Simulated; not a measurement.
# Effective band structure of Cs3Sb, part 2 of 2

Wanted: the spectral function A(k,E) of Cs3Sb along the parent's path.

DFT, r2SCAN, plane-wave PAW, default files, scalar-relativistic (the session's first sound run).

So far: The starting structure; Unfolding onto the small cell.

## Step 2: Unfolding onto the small cell (continued)

Maxima picked by a test of local sharpness, so broad peaks and shoulders can be missing; peaks within 0.45 eV of a curve's cut are left out. Valence peaks, by row:

```
photon energy (eV)  binding energy (eV)  height (% of the maximum within 13 eV)  main shell  its share (%)
              21.2                9.809                                     100       Cs 5p          99.88
              21.2               0.3591                                   14.78       Sb 5p          98.25
                60                27.61                                    1869       Sb 4d          99.97
                60                10.96                                   57.41       Cs 5p          93.04
                60                9.809                                     100       Cs 5p          96.08
                60                7.209                                   14.69       Sb 5s          69.66
                60               0.3591                                   24.11       Sb 5p          90.27
              1487                27.61                                     151       Sb 4d          99.41
              1487                23.46                                   28.24       Cs 5s          82.73
              1487                10.96                                   55.69       Cs 5p          98.83
              1487                9.809                                     100       Cs 5p             99
              1487                7.209                                   13.54       Sb 5s          83.27
              1487               0.3591                                   27.27       Sb 5p          96.18
              5415                27.61                                   45.53       Sb 4d          97.38
              5415                23.41                                   33.69       Cs 5s          95.35
              5415                10.96                                   55.57       Cs 5p          99.05
              5415                9.809                                     100       Cs 5p          99.01
              5415                7.209                                   17.34       Sb 5s          87.42
              5415               0.3591                                   25.29       Sb 5p          95.42
              9252                27.56                                   26.64       Sb 4d          94.05
              9252                23.41                                   43.02       Cs 5s          97.66
              9252                10.96                                   55.54       Cs 5p          98.92
              9252                9.809                                     100       Cs 5p          98.83
              9252                7.209                                   21.72       Sb 5s          89.79
              9252               0.3591                                   24.44       Sb 5p          94.41
```

Sums over each group's atoms; left-over states aren't shared out by site. Site centres, by row:

```
group  element  shell  occupied states  centre of occupied part (eV)  centre up to the window's top (eV)
  Cs1       Cs     5s            1.894                        -24.36                              -24.36
  Cs1       Cs     6s           0.3905                        -9.046                             -0.6563
  Cs1       Cs     5p            5.925                        -10.83                              -10.83
  Cs2       Cs     5s            3.833                        -23.35                              -23.35
  Cs2       Cs     6s            0.988                         -6.45                              -1.185
  Cs2       Cs     5p             11.7                        -9.895                              -9.895
  Sb4       Sb     5s            1.804                        -7.244                              -6.514
  Sb4       Sb     5p            4.784                       -0.6381                             -0.3183
  Sb4       Sb     4d            9.999                        -27.59                              -27.59
```

Window up to 3.9 eV. Shell moments, by row:

```
element  shell  occupied states an atom  centre of occupied part (eV)  rms width of occupied part (eV)  centre up to the window's top (eV)  rms width up to the window's top (eV)
     Cs     5s                    1.909                        -23.68                           0.4752                              -23.68                                 0.4752
     Cs     6s                   0.4595                        -7.185                            8.699                             -0.9806                                  7.087
     Cs     5p                    5.876                        -10.21                           0.6005                              -10.21                                 0.6005
     Cs    6p*                   0.2258                        -1.798                            2.804                               2.692                                  1.444
     Sb     5s                    1.804                        -7.244                           0.9387                              -6.514                                  2.756
     Sb     5p                    4.784                       -0.6381                            1.788                             -0.3183                                  1.988
     Sb     4d                    9.999                        -27.59                           0.0854                              -27.59                                 0.2075
```

The spectra weight each projected shell by its atomic cross section (Dirac–Hartree–Slater) and angular factor, for unpolarised light with the analyser at 60° from the beam. Broadening, on top of any smearing of the DOS itself: a Gaussian of 0.45 eV and a Lorentzian of 0.05 eV plus 0.05 times the binding energy (full widths), Fermi edge at 300 K. Curves are cut 10 eV under the photon energy, above any shell that the free atom's threshold puts out of reach, or at the lower edge of the window: 11.2 eV at 21.2 eV, 29.1 eV at 60 eV, 29.1 eV at 1486.7 eV, 29.1 eV at 5414.7 eV and 29.1 eV at 9251.7 eV. A star in tables and legends marks shells that hold the states left over by the projection (1.1 % of the filled ones), a stand-in for orbitals that the files don't project on. Dipole terms alone, which is rough above 3 keV; no background, satellites or final-state effects.

Share of each shell in the spectrum's area (%), by photon energy:

```
shell  21.2 eV  60 eV  1486.7 eV  5414.7 eV  9251.7 eV
Cs 5s      0.0    0.9       10.4       21.7       29.2
Cs 5p     93.8    4.0       29.6       44.8       46.1
Sb 5s      0.0    0.3        2.0        4.0        5.3
Sb 5p      6.1    0.4        3.5        4.9        4.9
Sb 4d      0.0   94.3       54.2       24.2       14.1
```

Cross sections used, in Mb an electron:

```
shell  21.2 eV  60 eV  1486.7 eV  5414.7 eV  9251.7 eV
Cs 5s        -  0.069     0.0013     1.1e-4     3.8e-5
Cs 5p      4.1   0.10     0.0011     7.5e-5     1.9e-5
Sb 5s    0.016  0.056     7.3e-4     6.4e-5     2.1e-5
Sb 5p     0.97  0.038     5.0e-4     3.0e-5     7.5e-6
Sb 4d        -    4.8     0.0043     8.5e-5     1.2e-5
```

States with weight above 0.08 nearest the zero at Γ of the zone, within the window kept, -0.9 to 4.2 eV (levels that the program groups as degenerate share a row):

```
E (eV)  weight, total
 -0.39           0.62
  1.24           0.86
  3.52           0.81
```

States with weight above 0.08 nearest the zero at H of the zone, within the window kept, -0.9 to 4.2 eV (levels that the program groups as degenerate share a row):

```
E (eV)  weight, total
 -0.39           0.56
  1.44           1.93
```

States with weight above 0.08 nearest the zero at N of the zone, within the window kept, -0.9 to 4.2 eV (levels that the program groups as degenerate share a row):

```
E (eV)  weight, total
 -0.76           0.17
  0.00           0.54
  1.51           0.48
  1.84           0.40
  3.02           0.81
  3.46           0.12
```

States with weight above 0.08 nearest the zero at P of the zone, within the window kept, -0.9 to 4.2 eV (levels that the program groups as degenerate share a row):

```
E (eV)  weight, total
 -0.39           0.91
  3.52           1.07
```

At this level the gap is 1.24 eV on the path.

## Step 3: With spin–orbit coupling

This step: DFT, r2SCAN, plane-wave PAW, default files, with spin-orbit coupling.

Spin–orbit coupling splits and shifts levels of heavy atoms, so the bands are solved again with spinors.

Contents of input.yaml:

```yaml
crystal:
  lattice:
    - [0.0, 4.6227803162, 4.6227803162]
    - [4.6227803162, 0.0, 4.6227803162]
    - [4.6227803162, 4.6227803162, 0.0]
  atoms:
    - { symbol: Cs, position: [0.5, 0.5, 0.5] }
    - { symbol: Cs, position: [0.25, 0.25, 0.25] }
    - { symbol: Cs, position: [0.75, 0.75, 0.75] }
    - { symbol: Sb, position: [0.0, 0.0, 0.0] }
kpoints:
  mp_grid: { grid: [6, 6, 6] }
scf:
  occupations: { method: fermi_dirac, width: 0.02 }
  n_extra_bands: 22
hamiltonian:
  xc: r2scan
  pseudopotentials: { kind: paw_fr }
output:
  forces: true
  stress: true
  eigenstates:
    kpoints:
      - [0.0, 0.0, 0.0]
      - [0.08333333, 0.0, 0.08333333]
      - [0.16666667, 0.0, 0.16666667]
      - [0.25, 0.0, 0.25]
      - [0.33333333, 0.0, 0.33333333]
      - [0.41666667, 0.0, 0.41666667]
      # [... 42 more points ...]
      - [-0.33333333, -0.33333333, 0.0]
      - [-0.41666667, -0.41666667, 0.0]
    e_range: [-7.0, 6.0]
    unfold: { supercell_matrix: [[2, 1, 1], [1, 2, 1], [1, 1, 2]] }
magnetization:
  noncollinear: true
  spin_orbit: true
```

Command:

```sh
$ dft run input.yaml --threads 4 --pin off --max-ram 8192MiB --backend cpu --events-out ev --progress --plain --runs-dir out
```

Numbers of over 12 decimals in the logs are rounded to 6 here.

The program printed:

```text
[...]
non-collinear run that drives no moment, with spin-orbit: no starting moment large enough to seed its density (crystal.atoms[].spin), no starting occupations that ask for one, no magnetisation constraint and no magnetic field, so the semilocal B_xc is pinned to zero
Crystal: 4 atoms, lattice volume = 197.579 Å³
Basis set: ecut = 500 eV, 5029 PW (Γ), exchange–correlation on 192×192×192 points (64 copies of the dense FFT grid, shifted against one another)
Bands: 64, of which v1, the nominal top of the filled ones, is band 42 counted from 1 (41 counted from 0)
Symmetry: 48 space group operations + 48 with time reversal
[...]
k-points: 16 of 216
Projection manifold: j_resolved (fully-relativistic pseudo-atomic orbitals)
[...]
SCF iter   1: F=—  HF=-23510.302518 eV  |F-HF|=—  |Δ(HF+E_count)|=         —  Δρ=2.62e-2  dr2=2.22e0  dr2_τ=6.34e-4  dr2_m=0.00e0 (ungated)  ethr=3.10e-3  |M|=0.00e0 ∫|m|=0.00e0 μB  |m|>n=0.0e0 m-floor=0.0e0 τ_xc=0.0e0  β_m=0.30  ⟨swp⟩=11.0  Hψ=3164  notcnv=0  defer=62
[...]
spin=Noncollinear: Resta preconditioning applied to the charge; magnetization (m_x, m_y, m_z) channels mix plain (no charge-response kernel on spin).
SCF iter   2: F=—  HF=-23509.849319 eV  |F-HF|=—  |Δ(HF+E_count)|=   4.53e-1  Δρ=1.56e-2  dr2=7.08e-1  dr2_τ=9.24e-4  dr2_m=0.00e0 (ungated)  ethr=3.10e-3  |M|=0.00e0 ∫|m|=0.00e0 μB  |m|>n=0.0e0 m-floor=0.0e0 τ_xc=0.0e0  β_m=0.48  ⟨swp⟩=2.2  Hψ=979  notcnv=0  defer=256
[...]
SCF iter   7: F=-23509.702999 eV  HF=-23509.702999 eV  |F-HF|=1.73e-8  |Δ(HF+E_count)|=   2.15e-6  Δρ=7.09e-6  dr2=6.27e-8  dr2_τ=6.51e-10  dr2_m=0.00e0 (ungated)  ethr=2.38e-10  |M|=0.00e0 ∫|m|=0.00e0 μB  |m|>n=0.0e0 m-floor=0.0e0 τ_xc=0.0e0  ⟨swp⟩=12.6  Hψ=3468  notcnv=0
SCF 1 converged in 7 iterations: F = -23509.702999 eV  dr2 = 6.27e-8
[...]
NSCF: frozen V_eff on 50 k-points
SCF converged after 7 iterations
Magnetization: |M| = 0.0000 μB,  M = (+0.0000, +0.0000, +0.0000) μB
Absolute magnetization: 0.0000 μB (∫|m|)
  site 0: m = (+0.0000, +0.0000, +0.0000) μB, |m| = 0.0000 μB  (R = 1.65 Å)
  site 1: m = (+0.0000, +0.0000, +0.0000) μB, |m| = 0.0000 μB  (R = 1.65 Å)
  site 2: m = (+0.0000, +0.0000, +0.0000) μB, |m| = 0.0000 μB  (R = 1.65 Å)
  site 3: m = (+0.0000, +0.0000, +0.0000) μB, |m| = 0.0000 μB  (R = 1.65 Å)
Free energy (F): -23509.702999 eV
[...]
Internal energy: -23509.702999 eV  (E = F + TS)
E sigma→0 (E₀):  -23509.702999 eV
Fermi energy:    6.624962 eV
[...]
--- Stress (GPa, compression-positive) ---
       -0.093454      -0.000000       0.000000
        0.000000      -0.093454      -0.000000
        0.000000      -0.000000      -0.093454
  P = ⅓ Tr σ = -0.0935 GPa (-0.935 kbar)
--- Band table (eV; the first three rows and the last of 16) ---
  k-point 0: bands = [... 38 lower, 5.6878, 5.6878, 5.6878, 5.6878, 7.1839, 7.1839, 7.3730, 7.3730, ... 18 higher]
  k-point 1: bands = [... 38 lower, 5.5216, 5.5216, 5.6497, 5.6497, 7.6739, 7.6739, 7.7008, 7.7008, ... 18 higher]
  k-point 2: bands = [... 38 lower, 5.4283, 5.4283, 5.6189, 5.6189, 8.4105, 8.4105, 8.4733, 8.4733, ... 18 higher]
  k-point 15: bands = [... 38 lower, 5.6556, 5.6556, 5.8562, 5.8562, 7.9166, 7.9166, 7.9573, 7.9573, ... 18 higher]
```

Elapsed: 29 s, on 4 threads of AMD EPYC 9R45, shared host; peak memory 2 GiB; 1.8 min of CPU time.

This step gave:

- free energy: -23509.7030 eV
- Fermi energy: 6.625 eV
- pressure: -0.09345 GPa
- gap on the k-mesh: 1.140 eV

A(k,E), total over k along the path and E. Zero: valence-band maximum.

Ten even steps from '0' (0.01 eV⁻¹) to '9' (3.56 eV⁻¹), each cell a mean:
```
115121001510331116521114101110
424411002322313425546425104421
234531004455332236543556202465
022342015222451033310166500232
031165145423422030010111720132
220128992144103210000000492014
400002840011002400000000062001
100000110000000100000000010000
001110100011000000000000000012
322222222333322322234322223332
221211223211232233333333323211
011111001000010011110111000110
000000000000000000000000000000
000000000000000000000000000000
000000000000000000000000000000
000000000000000000000000000000
000000000000000000000000000000
000000000000000000000000000000
000000000000000000000000000000
000000000000000000000000000000
000000000000000000000000000000
000000000000000000000000000000
```
Columns: k along the path (Å⁻¹) from 0 to 6.32 (not evenly spaced); rows upwards: E (eV) from -6.12 to 4.12.

Peaks of A(k,E) at the labelled points: for each region the eleven nearest the zero at most, each over 6 % of that point's highest, and the highest may be left out; weight and spread sum the levels within three half widths or 0.3 eV, so near peaks share levels. Peaks of the spectral function:

```
point  weight on  E (eV)  A (1/eV)  weight near the peak  rms spread of levels (eV)
    Γ      total   -0.76     0.919                 1.234                      0.204
    Γ      total   -0.36     1.499                 1.234                      0.204
    Γ      total    1.14     2.801                 1.734                       0.02
    Γ      total    3.46      2.26                 1.621                      0.097
    H      total   -0.76     0.893                 1.127                      0.208
    H      total   -0.36     1.373                 1.127                      0.208
    H      total    1.32     6.215                 3.916                      0.022
    N      total    -0.9     0.691                 0.352                          0
    N      total    -0.1     1.464                 1.076                      0.099
    N      total    1.42     1.967                 1.755                      0.164
    N      total     1.7     1.824                 1.755                      0.164
    N      total    2.92     2.809                 1.964                      0.149
    P      total   -0.76     1.334                  1.82                      0.206
    P      total   -0.36     2.119                  1.82                      0.206
    P      total    1.16     0.317                 0.175                      0.089
    P      total    3.44     2.865                  2.15                      0.103
```

Edge weights, by row:

```
state (among the solved points)  E (eV)    k1    k2    k3  weight
                    valence top       0     0   0.5     0   0.272
                    valence top       0   0.5     0   0.5   0.272
                    valence top       0  0.75  0.25  0.75   0.228
                    valence top       0  0.25  0.75  0.25   0.228
              conduction bottom    1.14     0     0     0   0.857
              conduction bottom    1.14  0.75  0.75  0.75   0.058
              conduction bottom    1.14  0.25  0.25  0.25   0.058
              conduction bottom    1.14   0.5   0.5   0.5   0.026
```

Levels are drawn here with a half width of 0.2 eV, so heights of A(k,E) don't compare between steps with other widths.

The two runs compared:

```
              quantity  this run  base run  difference
gap on the k-mesh (eV)    1.1404    1.2431      -0.103
```

The two runs differ clearly in the gap on the k-mesh: 1.14 eV against 1.24 eV.

At this level the gap is 1.14 eV on the k-mesh of the self-consistent run, which can miss the band edges.

## Step 4: Results

```
least gap of the main run, on its meshes and path                                                       : 1.24 eV
valence top among the solved points                                                                     : 0.00 eV, weight 0.27 at (0.00, 0.00, 0.50) of the small cell's zone
conduction bottom among the solved points                                                               : 1.24 eV, weight 0.86 at (0.00, 0.00, 0.00) of the small cell's zone
weight of the stored levels near the edges (6 eV each way at most) held by levels of under half a state : 47 %, in 5.3 levels a point
strongest listed peak within 13 eV of the zero, at 1486.7 eV                                            : 9.8 eV binding, mostly Cs 5p
strongest listed peak within 13 eV of the zero, at 21.2 eV                                              : 9.8 eV binding, mostly Cs 5p
```

In words: In Cs3Sb, 26 % of the unfolded weight of the stored levels near the edges (6 eV each way at most) lies in levels of weight 0.8 or more, which follow one band of the small cell, and 47 % in levels under 0.5; close or degenerate levels can share a band's weight without a visible splitting, and the cell has a gap of 1.24 eV. At 21.2 eV the valence spectrum has its highest listed peak within 10.8 eV at 9.8 eV (Cs 5p). At 1486.7 eV the valence spectrum has its highest listed peaks within 13 eV at 0.4 eV (Sb 5p), 9.8 eV (Cs 5p) and 11.0 eV (Cs 5p), and the deeper Sb 4d line at 27.6 eV is higher still (without the spin–orbit splitting that a measurement shows). The shell named is the one with most of the intensity, cross sections included, not always the one with most states there. In the main run, from 1486.7 eV towards hard X-rays the Cs 5s share grows by 19 points, as its cross section falls more slowly with photon energy than those of the shells it gains on. With spin-orbit coupling on, the gap moves from 1.24 to 1.14 eV. The structure comes from a computed Materials Project entry, not from a measurement. Semilocal functionals put filled localised shells such as Sb 4d too near the top of the filled states. Semilocal Kohn–Sham gaps are too small. The small cell is a construct: the lattice that results if the sites told apart by the superstructure are taken as alike. No such crystal need exist. Point labels of the unfolded spectra are those of the small cell's ideal zone; band tables of other cells use their own zones, and a strained cell shifts the points a little. In an ordered cell, fractional weights come from the new period, which folds the small cell's bands onto each other and mixes them.

[Logs are printed without paths, hosts, clocks, repeated set-up lines and the standing remarks that a program may print on its own settings, such as how far it seeks lower states.]

[Hosts, paths, dates, database ids (printed as entryN), source tags and the programs' standing remarks are cut or masked in the printed files.]

[Maps of the electrostatic potential energy from the program leave out the sawtooth potential of an applied field or a dipole correction, so their vacuum need not be flat; work functions include it.]
